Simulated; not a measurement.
# Sr2YbRuO6: which magnetic order is lowest, part 2 of 4

Does Sr2YbRuO6 prefer parallel or opposed moments?

Plane-wave spin-polarised DFT; first run at PBEsol with U = 2 eV on Ru d and U = 6 eV on Yb f; each input names its own settings.

So far, largest site moment (μB): step 2 (start 1: ferro ++++) 1.52.

## (3) Run 2 (antiferro +−−+)

Level of this step: PBEsol with U = 6 eV on Yb f and U = 2 eV on Ru d; plane-wave spin-polarised DFT, collinear, default PAW files, self-consistent single point.

Now an order with opposed moments, at the same cutoff and smearing.

The shells start from the occupation matrices of the lowest run so far, in the hope that the orders share one orbital state.

File input.yaml:

```yaml
crystal:
  lattice:
    - [5.778997, 0.0, 0.0]
    - [0.0, 5.861988, 0.0]
    - [-5.722525, 0.0, 8.199313]
  atoms:
    - { symbol: Sr, position: [0.758859, 0.542114, 0.249842] }
    - { symbol: Sr, position: [0.241141, 0.042114, 0.250158] }
    - { symbol: Sr, position: [0.758859, 0.957886, 0.749842] }
    - { symbol: Sr, position: [0.241141, 0.457886, 0.750158] }
    - { symbol: Yb, position: [0.5, 0.0, 0.0], spin: 1.0 }
    - { symbol: Yb, position: [0.5, 0.5, 0.5], spin: -1.0 }
    - { symbol: Ru, position: [0.0, 0.5, 0.0], spin: -2.0 }
    - { symbol: Ru, position: [0.0, 0.0, 0.5], spin: 2.0 }
    - { symbol: O, position: [0.853236, 0.730416, 0.542722] }
    - { symbol: O, position: [0.306285, 0.020437, 0.730007] }
    - { symbol: O, position: [0.693715, 0.520437, 0.769993] }
    - { symbol: O, position: [0.693715, 0.979563, 0.269993] }
    - { symbol: O, position: [0.146764, 0.269584, 0.457278] }
    - { symbol: O, position: [0.771316, 0.193704, 0.53979] }
    - { symbol: O, position: [0.228684, 0.693704, 0.96021] }
    - { symbol: O, position: [0.853236, 0.769584, 0.042722] }
    - { symbol: O, position: [0.306285, 0.479563, 0.230007] }
    - { symbol: O, position: [0.146764, 0.230416, 0.957278] }
    - { symbol: O, position: [0.771316, 0.306296, 0.03979] }
    - { symbol: O, position: [0.228684, 0.806296, 0.46021] }
magnetization:
  spin_polarized: true
kpoints:
  mp_grid: { grid: [6, 6, 4] }
hamiltonian:
  xc: pbesol
  hubbard:
    occupation_matrices:
      a4_more:
        matrix:
          - [0.9974, -0.0001, -0.0002, -0.0001, -0.0001, 0.0, 0.0003]
          - [-0.0001, 0.9976, -0.0001, -0.0001, -0.0001, -0.0001, 0.0]
          - [-0.0002, -0.0001, 0.9975, 0.0, -0.0002, -0.0002, 0.0003]
          - [-0.0001, -0.0001, 0.0, 0.998, 0.0, 0.0, 0.0]
          - [-0.0001, -0.0001, -0.0002, 0.0, 0.9976, -0.0001, 0.0002]
          - [0.0, -0.0001, -0.0002, 0.0, -0.0001, 0.9976, 0.0001]
          - [0.0003, 0.0, 0.0003, 0.0, 0.0002, 0.0001, 0.9974]
      a4_less:
        matrix:
          - [0.7403, -0.0619, -0.2509, -0.0366, -0.127, -0.0972, 0.2875]
          - [-0.0619, 0.9828, -0.0603, -0.0088, -0.0306, -0.0236, 0.069]
          - [-0.2509, -0.0603, 0.7528, -0.0357, -0.1241, -0.0951, 0.2808]
          - [-0.0366, -0.0088, -0.0357, 0.9928, -0.0181, -0.0138, 0.0409]
          - [-0.127, -0.0306, -0.1241, -0.0181, 0.935, -0.0481, 0.1422]
          - [-0.0972, -0.0236, -0.0951, -0.0138, -0.0481, 0.9607, 0.1088]
          - [0.2875, 0.069, 0.2808, 0.0409, 0.1422, 0.1088, 0.6761]
      a5_more:
        matrix:
          - [0.9974, -0.0001, 0.0002, -0.0001, 0.0001, 0.0, -0.0003]
          - [-0.0001, 0.9976, 0.0001, -0.0001, 0.0001, -0.0001, 0.0]
          - [0.0002, 0.0001, 0.9975, 0.0, -0.0002, 0.0002, 0.0003]
          - [-0.0001, -0.0001, 0.0, 0.998, 0.0, 0.0, 0.0]
          - [0.0001, 0.0001, -0.0002, 0.0, 0.9976, 0.0001, 0.0002]
          - [0.0, -0.0001, 0.0002, 0.0, 0.0001, 0.9976, -0.0001]
          - [-0.0003, 0.0, 0.0003, 0.0, 0.0002, -0.0001, 0.9974]
      a5_less:
        matrix:
          - [0.7403, -0.0619, 0.2509, -0.0366, 0.127, -0.0972, -0.2875]
          - [-0.0619, 0.9828, 0.0603, -0.0088, 0.0306, -0.0236, -0.069]
          - [0.2509, 0.0603, 0.7528, 0.0357, -0.1241, 0.0951, 0.2808]
          - [-0.0366, -0.0088, 0.0357, 0.9928, 0.0181, -0.0138, -0.0409]
          - [0.127, 0.0306, -0.1241, 0.0181, 0.935, 0.0481, 0.1422]
          - [-0.0972, -0.0236, 0.0951, -0.0138, 0.0481, 0.9607, -0.1088]
          - [-0.2875, -0.069, 0.2808, -0.0409, 0.1422, -0.1088, 0.6761]
      a6_more:
        matrix:
          - [0.5831, 0.1713, -0.0409, -0.0184, 0.0121]
          - [0.1713, 0.9123, 0.0145, 0.0036, -0.0181]
          - [-0.0409, 0.0145, 0.9531, -0.0374, -0.1038]
          - [-0.0184, 0.0036, -0.0374, 0.9379, -0.1369]
          - [0.0121, -0.0181, -0.1038, -0.1369, 0.5797]
      a6_less:
        matrix:
          - [0.4458, -0.0213, 0.005, 0.004, -0.0021]
          - [-0.0213, 0.3891, -0.0038, 0.0008, 0.0018]
          - [0.005, -0.0038, 0.3911, -0.0063, 0.0154]
          - [0.004, 0.0008, -0.0063, 0.3885, 0.019]
          - [-0.0021, 0.0018, 0.0154, 0.019, 0.4452]
      a7_more:
        matrix:
          - [0.5831, 0.1713, 0.0409, -0.0184, -0.0121]
          - [0.1713, 0.9123, -0.0145, 0.0036, 0.0181]
          - [0.0409, -0.0145, 0.9531, 0.0374, -0.1038]
          - [-0.0184, 0.0036, 0.0374, 0.9379, 0.1369]
          - [-0.0121, 0.0181, -0.1038, 0.1369, 0.5797]
      a7_less:
        matrix:
          - [0.4458, -0.0213, -0.005, 0.004, 0.0021]
          - [-0.0213, 0.3891, 0.0038, 0.0008, -0.0018]
          - [-0.005, 0.0038, 0.3911, 0.0063, 0.0154]
          - [0.004, 0.0008, 0.0063, 0.3885, -0.019]
          - [0.0021, -0.0018, 0.0154, -0.019, 0.4452]
    sites:
      - { site: 4, l: f, u_eff: 6.0, starting_ns: [{ spin: up, occupation_matrix: a4_more }, { spin: down, occupation_matrix: a4_less }] }
      - { site: 5, l: f, u_eff: 6.0, starting_ns: [{ spin: up, occupation_matrix: a5_less }, { spin: down, occupation_matrix: a5_more }] }
      - { site: 6, l: d, u_eff: 2.0, starting_ns: [{ spin: up, occupation_matrix: a6_less }, { spin: down, occupation_matrix: a6_more }] }
      - { site: 7, l: d, u_eff: 2.0, starting_ns: [{ spin: up, occupation_matrix: a7_more }, { spin: down, occupation_matrix: a7_less }] }
scf:
  occupations: { method: fermi_dirac, width: 0.1 }
  lower_state_search: "off"
checkpoint:
  write: ground.run
  compress: false
  write_wavefunctions: false
  write_every: 100000
```

The run is started by

```console
$ dft run input.yaml --threads 32 --pin off --max-ram 143360MiB --backend cuda --events-out ev --progress --plain --runs-dir out
```

Numbers of over 12 decimals in the logs are rounded to 6 here.

Log:

```text
[...]
Crystal: 20 atoms, lattice volume = 277.763 Å³
Basis set: ecut = 420 eV, 5443 PW (Γ)
Bands: 119, of which v1, the nominal top of the filled ones, is band 96 counted from 1 (95 counted from 0)
Symmetry: 2 space group operations
[...]
k-points: 76 of 144
[...]
Starting moments: Σ|m| = 6 μB on 4 of 20 sites
Starting magnetic order: altermagnet, d-wave, bulk spin-momentum locking; spin-degenerate plane through Γ normal to [0 1 0] of the run's lattice
[...]
SCF iter   1: F=—  HF=-59712.440557 eV  |F-HF|=—  |Δ(HF+E_count)|=         —  Δρ=6.49e-2 (↑6.49e-2 ↓6.49e-2)  dr2=5.60e1  dr2_m=1.49e0  M=-0.000 μB ∫|m|=7.652 μB  β_m=1.00  ethr=3.10e-3  ⟨swp⟩=9.9  Hψ=96688  notcnv=0  defer=54
[...]
spin=Collinear: Resta preconditioning applied to the charge; magnetization (m = ρ↑ − ρ↓) channel mixes plain (no charge-response kernel on spin).
SCF iter   2: F=—  HF=-59702.381634 eV  |F-HF|=—  |Δ(HF+E_count)|=    1.01e1  Δρ=2.83e-2 (↑2.83e-2 ↓2.83e-2)  dr2=1.50e1  dr2_m=2.01e-2  M=0.000 μB ∫|m|=7.894 μB  β_m=0.30  ethr=3.10e-3  ⟨swp⟩=5.0  Hψ=49944  notcnv=0  defer=782
[...]
SCF iter  12: F=—  HF=-59697.054159 eV  |F-HF|=—  |Δ(HF+E_count)|=   4.42e-4  Δρ=2.90e-4 (↑2.90e-4 ↓2.90e-4)  dr2=6.65e-4  dr2_m=9.41e-5  M=0.000 μB ∫|m|=7.726 μB  β_m=0.30  ethr=5.50e-7  ⟨swp⟩=2.0  Hψ=25119  notcnv=0  defer=2249
[...]
SCF iter  17: F=—  HF=-59697.055254 eV  |F-HF|=—  |Δ(HF+E_count)|=   2.82e-6  Δρ=1.52e-5 (↑1.52e-5 ↓1.46e-5)  dr2=2.11e-6  dr2_m=8.55e-8  M=-0.000 μB ∫|m|=7.719 μB  β_m=0.86  ethr=4.41e-9  ⟨swp⟩=2.0  Hψ=30051  notcnv=0  defer=2251
[...]
SCF iter  48: F=—  HF=-59697.055495 eV  |F-HF|=—  |Δ(HF+E_count)|=   4.03e-7  Δρ=5.00e-6 (↑5.00e-6 ↓4.47e-6)  dr2=1.55e-7  dr2_m=1.57e-8  M=-0.000 μB ∫|m|=7.719 μB  β_m=0.71  ethr=6.59e-12  ⟨swp⟩=5.0  Hψ=64749  notcnv=0
[...]
SCF iter  50: F=-59697.055496 eV  HF=-59697.055496 eV  |F-HF|=4.27e-8  |Δ(HF+E_count)|=   3.48e-7  Δρ=3.07e-6 (↑2.87e-6 ↓3.07e-6)  dr2=7.49e-8  dr2_m=5.15e-9  M=-0.000 μB ∫|m|=7.719 μB  ethr=6.59e-12  ⟨swp⟩=5.0  Hψ=62559  notcnv=0
SCF 1 converged in 50 iterations: F = -59697.055496 eV  dr2 = 7.49e-8
[...]
SCF converged after 50 iterations
Magnetization: -0.0000 μB (96.0000 up, 96.0000 down)
Absolute magnetization: 7.7283 μB (∫|ρ↑−ρ↓|, with the PAW one-centre terms)
[...]
Per-site moments (μB) at R_I (Å): [(-0.000295783, 1.045221), (0.000295789, 1.045221), (0.000295789, 1.045221), (-0.000295783, 1.045221), (0.946978, 0.931207), (-0.946980, 0.931207), (-1.484273, 0.801663), (1.484274, 0.801663), (0.099124, 0.805578), (0.102034, 0.801663), (-0.102034, 0.801663), (0.102034, 0.801663), (0.099124, 0.805578), (0.098789, 0.803687), (-0.098789, 0.803687), (-0.099124 [...]
Free energy (F): -59697.055496 eV
[...]
Internal energy: -59697.035795 eV  (E = F + TS)
E sigma→0 (E₀):  -59697.045645 eV
Entropy (-TS):   -0.019701 eV (-0.985 meV/atom)
Fermi energy:    10.420800 eV
[...]
--- Specified on-site occupations, and those of the state reported ---
  electrons in the specified blocks: 38.0988 specified, 38.1328 found
  site 4 (l=f) ↓: largest change of an orbital's occupation 0.0602; electrons 6.0405 specified, 6.0484 found; spectral distance 0.0062
  site 5 (l=f) ↑: largest change of an orbital's occupation 0.0600; electrons 6.0405 specified, 6.0484 found; spectral distance 0.0062
  site 6 (l=d) ↑: largest change of an orbital's occupation 0.0126; electrons 2.0597 specified, 2.0834 found; spectral distance 0.0149
  site 7 (l=d) ↓: largest change of an orbital's occupation 0.0126; electrons 2.0597 specified, 2.0834 found; spectral distance 0.0149
[...]
Occupation matrices written to <dir>
```

It took 11 s on 1 × NVIDIA GB200 with 32 threads of Arm Neoverse V2, shared host; peak memory 1.9 GiB; 2.8 min of CPU time.

Site moment by atom:

| atom | site moment (μB) |
| --- | --- |
| Sr1 | 0.00 |
| Sr2 | 0.00 |
| Sr3 | 0.00 |
| Sr4 | 0.00 |
| Yb5 | 0.95 |
| Yb6 | -0.95 |
| Ru7 | -1.48 |
| Ru8 | 1.48 |
| O9 | 0.10 |
| O10 | 0.10 |
| O11 | -0.10 |
| O12 | 0.10 |
| O13 | 0.10 |
| O14 | 0.10 |
| O15 | -0.10 |
| O16 | -0.10 |
| O17 | -0.10 |
| O18 | -0.10 |
| O19 | -0.10 |
| O20 | 0.10 |

The run ends antiferromagnetic, with moments up to 1.48 μB, 4.95 meV an atom below the first run in free energy.

## (4) Run 3 (antiferro q=(1/2,1/2,1/2) +−+−−++−)

Wavevectors q are in fractions of the reciprocal vectors of the first cell as typed.

The shells start from the occupation matrices of the lowest run so far, in the hope that the orders share one orbital state.

The cell is doubled to 40 atoms to hold this order.

File input.yaml:

```yaml
crystal:
  lattice:
    - [11.557994, 0.0, 0.0]
    - [5.778997, 5.861988, 0.0]
    - [0.056472, 0.0, 8.199313]
  atoms:
    - { symbol: Sr, position: [0.9834515, 0.542114, 0.249842] }
    - { symbol: Sr, position: [0.4834515, 0.542114, 0.249842] }
    - { symbol: Sr, position: [0.9744345, 0.042114, 0.250158] }
    - { symbol: Sr, position: [0.4744345, 0.042114, 0.250158] }
    - { symbol: Sr, position: [0.5255655, 0.957886, 0.749842] }
    - { symbol: Sr, position: [0.0255655, 0.957886, 0.749842] }
    - { symbol: Sr, position: [0.5165485, 0.457886, 0.750158] }
    - { symbol: Sr, position: [0.0165485, 0.457886, 0.750158] }
    - { symbol: Yb, position: [0.25, 0.0, 0.0], spin: 1.0 }
    - { symbol: Yb, position: [0.75, 0.0, 0.0], spin: -1.0 }
    - { symbol: Yb, position: [0.75, 0.5, 0.5], spin: 1.0 }
    - { symbol: Yb, position: [0.25, 0.5, 0.5], spin: -1.0 }
    - { symbol: Ru, position: [0.75, 0.5, 0.0], spin: -2.0 }
    - { symbol: Ru, position: [0.25, 0.5, 0.0], spin: 2.0 }
    - { symbol: Ru, position: [0.75, 0.0, 0.5], spin: 2.0 }
    - { symbol: Ru, position: [0.25, 0.0, 0.5], spin: -2.0 }
    - { symbol: O, position: [0.790049, 0.730416, 0.542722] }
    - { symbol: O, position: [0.290049, 0.730416, 0.542722] }
    - { symbol: O, position: [0.7779205, 0.020437, 0.730007] }
    - { symbol: O, position: [0.2779205, 0.020437, 0.730007] }
    - { symbol: O, position: [0.7016425, 0.520437, 0.769993] }
    - { symbol: O, position: [0.2016425, 0.520437, 0.769993] }
    - { symbol: O, position: [0.7220795, 0.979563, 0.269993] }
    - { symbol: O, position: [0.2220795, 0.979563, 0.269993] }
    - { symbol: O, position: [0.709951, 0.269584, 0.457278] }
    - { symbol: O, position: [0.209951, 0.269584, 0.457278] }
    - { symbol: O, position: [0.018911, 0.193704, 0.53979] }
    - { symbol: O, position: [0.518911, 0.193704, 0.53979] }
    - { symbol: O, position: [0.287385, 0.693704, 0.96021] }
    - { symbol: O, position: [0.787385, 0.693704, 0.96021] }
    - { symbol: O, position: [0.020465, 0.769584, 0.042722] }
    - { symbol: O, position: [0.520465, 0.769584, 0.042722] }
    - { symbol: O, position: [0.7983575, 0.479563, 0.230007] }
    - { symbol: O, position: [0.2983575, 0.479563, 0.230007] }
    - { symbol: O, position: [0.479535, 0.230416, 0.957278] }
    - { symbol: O, position: [0.979535, 0.230416, 0.957278] }
    - { symbol: O, position: [0.212615, 0.306296, 0.03979] }
    - { symbol: O, position: [0.712615, 0.306296, 0.03979] }
    - { symbol: O, position: [0.481089, 0.806296, 0.46021] }
    - { symbol: O, position: [0.981089, 0.806296, 0.46021] }
magnetization:
  spin_polarized: true
kpoints:
  mp_grid: { grid: [4, 5, 4] }
hamiltonian:
  xc: pbesol
  hubbard:
    occupation_matrices:
      a4_more:
        matrix:
          - [0.9973, -0.0002, -0.0002, -0.0001, -0.0001, 0.0, 0.0002]
          - [-0.0002, 0.9975, -0.0001, -0.0001, -0.0001, -0.0001, 0.0]
          - [-0.0002, -0.0001, 0.9974, -0.0001, -0.0001, -0.0001, 0.0003]
          - [-0.0001, -0.0001, -0.0001, 0.998, 0.0, 0.0, 0.0001]
          - [-0.0001, -0.0001, -0.0001, 0.0, 0.9976, 0.0, 0.0002]
          - [0.0, -0.0001, -0.0001, 0.0, 0.0, 0.9974, 0.0]
          - [0.0002, 0.0, 0.0003, 0.0001, 0.0002, 0.0, 0.9972]
      a4_less:
        matrix:
          - [0.7383, -0.0579, -0.2534, -0.043, -0.1099, -0.0763, 0.2974]
          - [-0.0579, 0.9849, -0.0566, -0.0096, -0.0246, -0.0172, 0.0663]
          - [-0.2534, -0.0566, 0.7499, -0.0419, -0.1076, -0.0749, 0.2908]
          - [-0.043, -0.0096, -0.0419, 0.9909, -0.0182, -0.0126, 0.0492]
          - [-0.1099, -0.0246, -0.1076, -0.0182, 0.9513, -0.0325, 0.1261]
          - [-0.0763, -0.0172, -0.0749, -0.0126, -0.0325, 0.9753, 0.0877]
          - [0.2974, 0.0663, 0.2908, 0.0492, 0.1261, 0.0877, 0.6569]
      a5_more:
        matrix:
          - [0.9973, -0.0002, 0.0002, -0.0001, 0.0001, 0.0, -0.0002]
          - [-0.0002, 0.9975, 0.0001, -0.0001, 0.0001, -0.0001, 0.0]
          - [0.0002, 0.0001, 0.9974, 0.0001, -0.0001, 0.0001, 0.0003]
          - [-0.0001, -0.0001, 0.0001, 0.998, 0.0, 0.0, -0.0001]
          - [0.0001, 0.0001, -0.0001, 0.0, 0.9976, 0.0, 0.0002]
          - [0.0, -0.0001, 0.0001, 0.0, 0.0, 0.9974, 0.0]
          - [-0.0002, 0.0, 0.0003, -0.0001, 0.0002, 0.0, 0.9972]
      a5_less:
        matrix:
          - [0.7383, -0.0579, 0.2534, -0.0429, 0.1099, -0.0764, -0.2974]
          - [-0.0579, 0.9849, 0.0566, -0.0096, 0.0246, -0.0172, -0.0663]
          - [0.2534, 0.0566, 0.7499, 0.0419, -0.1077, 0.0749, 0.2908]
          - [-0.0429, -0.0096, 0.0419, 0.9909, 0.0182, -0.0127, -0.0492]
          - [0.1099, 0.0246, -0.1077, 0.0182, 0.9512, 0.0326, 0.1262]
          - [-0.0764, -0.0172, 0.0749, -0.0127, 0.0326, 0.9753, -0.0877]
          - [-0.2974, -0.0663, 0.2908, -0.0492, 0.1262, -0.0877, 0.657]
      a6_more:
        matrix:
          - [0.5822, 0.1717, -0.0413, -0.019, 0.012]
          - [0.1717, 0.9069, 0.0144, 0.0028, -0.0174]
          - [-0.0413, 0.0144, 0.949, -0.0375, -0.1043]
          - [-0.019, 0.0028, -0.0375, 0.9363, -0.1359]
          - [0.012, -0.0174, -0.1043, -0.1359, 0.5777]
      a6_less:
        matrix:
          - [0.4489, -0.0157, 0.0038, 0.0042, -0.0012]
          - [-0.0157, 0.3971, -0.0031, 0.0007, 0.0012]
          - [0.0038, -0.0031, 0.4018, -0.0086, 0.012]
          - [0.0042, 0.0007, -0.0086, 0.3894, 0.0199]
          - [-0.0012, 0.0012, 0.012, 0.0199, 0.4461]
      a7_more:
        matrix:
          - [0.5822, 0.1717, 0.0413, -0.019, -0.012]
          - [0.1717, 0.9069, -0.0144, 0.0028, 0.0174]
          - [0.0413, -0.0144, 0.949, 0.0375, -0.1043]
          - [-0.019, 0.0028, 0.0375, 0.9363, 0.1359]
          - [-0.012, 0.0174, -0.1043, 0.1359, 0.5777]
      a7_less:
        matrix:
          - [0.4489, -0.0157, -0.0038, 0.0042, 0.0012]
          - [-0.0157, 0.3971, 0.0031, 0.0007, -0.0012]
          - [-0.0038, 0.0031, 0.4018, 0.0086, 0.012]
          - [0.0042, 0.0007, 0.0086, 0.3894, -0.0199]
          - [0.0012, -0.0012, 0.012, -0.0199, 0.4461]
    sites:
      - { site: 8, l: f, u_eff: 6.0, starting_ns: [{ spin: up, occupation_matrix: a4_more }, { spin: down, occupation_matrix: a4_less }] }
      - { site: 9, l: f, u_eff: 6.0, starting_ns: [{ spin: up, occupation_matrix: a4_less }, { spin: down, occupation_matrix: a4_more }] }
      - { site: 10, l: f, u_eff: 6.0, starting_ns: [{ spin: up, occupation_matrix: a5_more }, { spin: down, occupation_matrix: a5_less }] }
      - { site: 11, l: f, u_eff: 6.0, starting_ns: [{ spin: up, occupation_matrix: a5_less }, { spin: down, occupation_matrix: a5_more }] }
      - { site: 12, l: d, u_eff: 2.0, starting_ns: [{ spin: up, occupation_matrix: a6_less }, { spin: down, occupation_matrix: a6_more }] }
      - { site: 13, l: d, u_eff: 2.0, starting_ns: [{ spin: up, occupation_matrix: a6_more }, { spin: down, occupation_matrix: a6_less }] }
      - { site: 14, l: d, u_eff: 2.0, starting_ns: [{ spin: up, occupation_matrix: a7_more }, { spin: down, occupation_matrix: a7_less }] }
      - { site: 15, l: d, u_eff: 2.0, starting_ns: [{ spin: up, occupation_matrix: a7_less }, { spin: down, occupation_matrix: a7_more }] }
scf:
  occupations: { method: fermi_dirac, width: 0.1 }
  lower_state_search: "off"
checkpoint:
  write: ground.run
  compress: false
  write_wavefunctions: false
  write_every: 100000
```

Log:

```text
Sr: projections on atomic orbitals take those of the free atom [Ar 3d10] 4s2 4p6 5s2, of charge +0.00 (hamiltonian.pseudopotentials.projection_atoms); the dataset's partial waves leave at most 2.8e-6 of an orbital's norm unspanned inside its sphere
Yb: projections on atomic orbitals take those of the free atom [Kr 4d10] 4f14 5s2 5p6 5d0 6s2, of charge +0.00 (hamiltonian.pseudopotentials.projection_atoms); the dataset's partial waves leave at most 1.5e-4 of an orbital's norm unspanned inside its sphere
[...]
SCF iter  57: F=—  HF=-119394.123333 eV  |F-HF|=—  |Δ(HF+E_count)|=   9.26e-6  Δρ=3.44e-6 (↑3.44e-6 ↓2.26e-6)  dr2=1.53e-7  dr2_m=9.48e-9  M=-0.000 μB ∫|m|=15.376 μB  ethr=2.57e-11  ⟨swp⟩=5.1  Hψ=111389  notcnv=0
SCF iter  58: F=-119394.123335 eV  HF=-119394.123335 eV  |F-HF|=2.87e-8  |Δ(HF+E_count)|=   1.44e-6  Δρ=1.42e-6 (↑1.09e-6 ↓1.42e-6)  dr2=2.35e-8  dr2_m=2.40e-9  M=-0.000 μB ∫|m|=15.376 μB  ethr=2.57e-11  ⟨swp⟩=4.5  Hψ=86843  notcnv=0
Error: SIGINT received: cancelled by the caller after 58 completed SCF iterations
```

The job ended after 3.7 min (1 × NVIDIA GB200 with 32 threads; peak memory 11 GiB).

Residual by cycle:

cycle, log10 residual and a bar from the least value:
```
        1        2.0 ##############################
        6       -1.1 ####################
       11       -2.7 ###############
       17       -4.9 ########
       22       -5.8 ######
       27       -6.9 ##
       32       -5.0 ########
       37       -6.0 #####
       42       -6.4 ####
       48       -5.6 ######
       53       -3.7 ############
       58       -7.6
```

The run was cut off at its time limit.

After 58 cycles the residual stands at 2.3e-8.

The program's message: “Error: SIGINT received: cancelled by the caller after 58 completed SCF iterations”

[end of part 2 of 4]

[Logs and program files are shortened in this print: banners, set-up blocks, solver, clock and traceback lines can be left out without a mark of their own.]

[Logs are printed without paths, hosts, clocks, repeated set-up lines and the standing remarks that a program may print on its own settings, such as how far it seeks lower states.]

[Hosts, paths, dates, database ids (printed as entryN), source tags and the programs' standing remarks are cut or masked in the printed files.]

[Where a cell is said to come from a database of computed structures, the database is the Materials Project.]
